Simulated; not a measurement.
**Second-order optical response of HgS (Cinnabar)**

How strongly does HgS (Cinnabar) double the frequency of light?

Calculated with an electronic-structure code; DFT, PBE, plane-wave PAW, default files, scalar-relativistic, independent-particle optical response without local fields.

Most raw output is cut from this account.

## Step 1: The starting structure

Symmetry: P3_221, No. 154, trigonal system. The conventional cell has a = 4.145 Å, b = 4.145 Å, c = 9.496 Å, α = 90.00°, β = 90.00°, γ = 120.00°. Hg has 2 S at 2.37 Å nearest. Nearest to S lie 2 Hg at 2.37 Å. Farther neighbours and most contacts between anions are not listed.

Coordinates:

```cif
data_structure
_symmetry_space_group_name_H-M 'P 1'
_symmetry_Int_Tables_number 1
_cell_length_a 4.1450
_cell_length_b 4.1450
_cell_length_c 9.4960
_cell_angle_alpha 90.000
_cell_angle_beta 90.000
_cell_angle_gamma 120.000
_cell_volume 141.29
loop_
_atom_site_label
_atom_site_type_symbol
_atom_site_fract_x
_atom_site_fract_y
_atom_site_fract_z
_atom_site_occupancy
Hg1 Hg 0.28020 0.28020 0.00000 1
Hg2 Hg 0.00000 0.71980 0.33333 1
Hg3 Hg 0.71980 0.00000 0.66667 1
S4 S 0.51110 0.51110 0.50000 1
S5 S 0.00000 0.48890 0.83333 1
S6 S 0.48890 0.00000 0.16667 1
```

## Step 2: Ground state and bands

First the ground state: is it a metal or has it a gap?

This step: DFT, PBE, plane-wave PAW, default files, scalar-relativistic, ground state.

Contents of input.yaml:

```yaml
crystal:
  lattice:
    - [4.145, 0.0, 0.0]
    - [-2.0725, 3.5896752987, 0.0]
    - [0.0, 0.0, 9.496]
  atoms:
    - { symbol: Hg, position: [0.2802, 0.2802, 0.0] }
    - { symbol: Hg, position: [0.0, 0.7198, 0.3333333333] }
    - { symbol: Hg, position: [0.7198, 0.0, 0.6666666667] }
    - { symbol: S, position: [0.5111, 0.5111, 0.5] }
    - { symbol: S, position: [0.0, 0.4889, 0.8333333333] }
    - { symbol: S, position: [0.4889, 0.0, 0.1666666667] }
kpoints:
  mp_grid: { grid: [6, 6, 3] }
  band_path:
    path:
      - [[0.0, 0.0, 0.0], [0.5, 0.0, 0.0], [0.33333333, 0.33333333, 0.0], [0.0, 0.0, 0.0], [0.0, 0.0, 0.5], [0.5, 0.0, 0.5], [0.33333333, 0.33333333, 0.5], [0.0, 0.0, 0.5]]
      - [[0.5, 0.0, 0.5], [0.5, 0.0, 0.0]]
      - [[0.33333333, 0.33333333, 0.0], [0.33333333, 0.33333333, 0.5]]
    npoints: 6
scf:
  occupations: { method: fermi_dirac, width: 0.05 }
  n_extra_bands: 10
hamiltonian:
  xc: pbe
  pseudopotentials: { kind: paw }
output:
  forces: true
  stress: true
  populations: true
  write_bands: true
  write_density: true
  write_potential: true
  elf: true
  volumetric_format: npy
```

Started as:

```console
$ dft run input.yaml --threads 4 --pin off --max-ram 8192MiB --backend cpu --events-out ev --progress --plain --runs-dir out
```

Elapsed: 4.2 s, on 4 threads of Intel Xeon Platinum 8488C (Sapphire Rapids), shared host; peak memory 0.73 GiB.

This step gave:

| Quantity | Value |
| --- | --- |
| free energy | -44147.2724 eV |
| Fermi energy | 9.681 eV |
| gap by band count | 1.415 eV |
| electrons | 78 |
| symmetry operations | 6 |
| pressure | 4.203 GPa |
| volume | 141.3 Å³ |
| gap on the path | 1.414 eV |
| least direct gap on the path | 1.448 eV |

There is a gap, 1.41 eV on the path. The cell is left with a pressure of 4.2 GPa and forces up to 0.34 eV/Å, as it stands unrelaxed at this level.

## Step 3: Spectrum

The spectrum is a sum over vertical transitions between filled and empty bands at the fixed density, so many empty bands are needed.

This step: DFT, PBE, plane-wave PAW, default files, scalar-relativistic, independent-particle optical response without local fields.

input.yaml, the sections that differ from step 2:

```yaml
kpoints:
  mp_grid: { grid: [6, 6, 3] }
scf:
  occupations: { method: fixed }
output:
  optics:
    e_range: [0, 20]
    de: 0.05
    sigma: 0.1
    nscf_kmesh: { grid: [6, 6, 3] }
    bands: { spectra_wanted_up_to: 20 }
# crystal, hamiltonian: as in step 2
```

The job ended after 1.8 min (4 threads; peak memory 1.5 GiB; 7 min of CPU time).

Numbers from this step:

```
electronic dielectric constant ε∞, mean over x, y and z (by symmetry where fewer were run)                                                          : 9.205
absorption onset, first axis (α over 10⁴ cm⁻¹, or the direct gap if that lies higher)                                                               : 1.803 eV
main peak of Im epsilon, first axis                                                                                                                 : 3.968 eV
photocurrent from vertical transitions in a film 500 nm thick on a perfect mirror (two passes), AM1.5G, no front reflection, all carriers collected : 20.91 mA/cm²
least direct gap on the mesh                                                                                                                        : 1.448 eV
bands summed                                                                                                                                        : 105
spectra valid up to                                                                                                                                 : 29.35 eV
program's estimate of the k-sum error in Im epsilon                                                                                                 : 0.07 %
electrons in the f-sum                                                                                                                              : 47.45
```

The Im ε has structure finer than the step of the table below, so its rows give means over 0.5 eV, whole bins alone (the curve runs from 0 to 20 eV). Peaks (eV: height): E ∥ x or y 3.95: 17.3, 5.85: 9.16; E ∥ z 3.55: 18.6, 4.75: 15.3.

The Im ε by photon energy; means over each step:

```
photon energy (eV)  E ∥ x or y  E ∥ z
               1.0           0      0
               1.5       0.111  0.114
               2.0       0.450  0.889
               2.5        1.94   3.21
               3.0        8.24   16.0
               3.5        11.6   17.4
               4.0        15.1   15.2
               4.5        11.7   12.4
               5.0        7.06   10.5
               5.5        8.15   8.37
               6.0        8.42   5.65
               6.5        4.98   3.51
               7.0        4.28   3.69
               7.5        3.94   4.45
               8.0        3.17   3.38
               8.5        3.17   2.91
               9.0        2.91   3.20
               9.5        2.91   3.19
              10.0        2.72   2.42
              10.5        2.12   1.98
              11.0        2.07   1.92
              11.5        1.93   1.92
              12.0        1.88   1.68
              12.5        1.56   1.51
              13.0        1.67   1.35
              13.5        1.22  0.994
              14.0        1.06  0.763
              14.5        1.09  0.804
              15.0        1.15  0.865
              15.5        1.01  0.911
              16.0       0.950   1.06
              16.5       0.953   1.02
              17.0       0.896  0.938
              17.5       0.757  0.779
              18.0       0.769  0.793
              18.5       0.834  0.869
              19.0       0.805  0.794
              19.5       0.754  0.723
```

## Step 4: Second-order susceptibility

Perturbation theory gives the static χ(2) as a third derivative of the energy, with local fields and without empty bands; it vanishes with a centre of inversion.

This step: DFT, PBE, plane-wave PAW, default files, scalar-relativistic, static second-order response by perturbation theory.

Changes to input.yaml since step 3:

```diff
@@ -19,8 +19,3 @@
   pseudopotentials: { kind: paw }
-output:
-  optics:
-    e_range: [0, 20]
-    de: 0.05
-    sigma: 0.1
-    nscf_kmesh: { grid: [6, 6, 3] }
-    bands: { spectra_wanted_up_to: 20 }
+dielectric:
+  raman: true
```

Elapsed: 22 min, on 4 threads; peak memory 4.8 GiB.

Read-outs, printed or worked out from the files:

- largest chi(2) component at low energy: 52.28 pm/V

Static second-order susceptibility; symmetry ties some of these components together. Chi2, by row:

```
component  χ(2) (pm/V)  d (pm/V)
      xxx        52.28     26.14
      xyy       -52.28    -26.14
```

## Step 5: Summary of results

| Quantity | Value |
| --- | --- |
| gap on the path | 1.41 eV |
| least direct gap on the path | 1.45 eV |
| electronic dielectric constant ε∞, mean over x, y and z (by symmetry where fewer were run) (independent particles) | 9.21 |
| absorption onset, first axis (α over 10⁴ cm⁻¹, or the direct gap if that lies higher) | 1.80 eV |
| main peak of Im epsilon, first axis | 3.97 eV |
| photocurrent from vertical transitions in a film 500 nm thick on a perfect mirror (two passes), AM1.5G, no front reflection, all carriers collected | 20.9 mA/cm² |
| largest chi(2) component at low energy (second-order susceptibility) | 52.3 pm/V |

What this shows: The largest component at low energy is 52.3 pm/V. In the base spectrum excitons and phonon-assisted transitions are missing, and so are local fields; PBE gaps are as a rule too small, which pulls the onset down and ε∞ up, while the missing spin-orbit coupling works the other way with such heavy atoms. In the base run ε includes the program's bounded estimate of what the bands above those summed add. Spin-orbit coupling is left out although heavy atoms are present. Besides steps told in other documents, this task had 1 step that ran out of time; those not told in a step above aren't shown.

[Logs are printed without paths, hosts, clocks, repeated set-up lines and the standing remarks that a program may print on its own settings, such as how far it seeks lower states.]

[Hosts, paths, dates, database ids (printed as entryN), source tags and the programs' standing remarks are cut or masked in the printed files.]
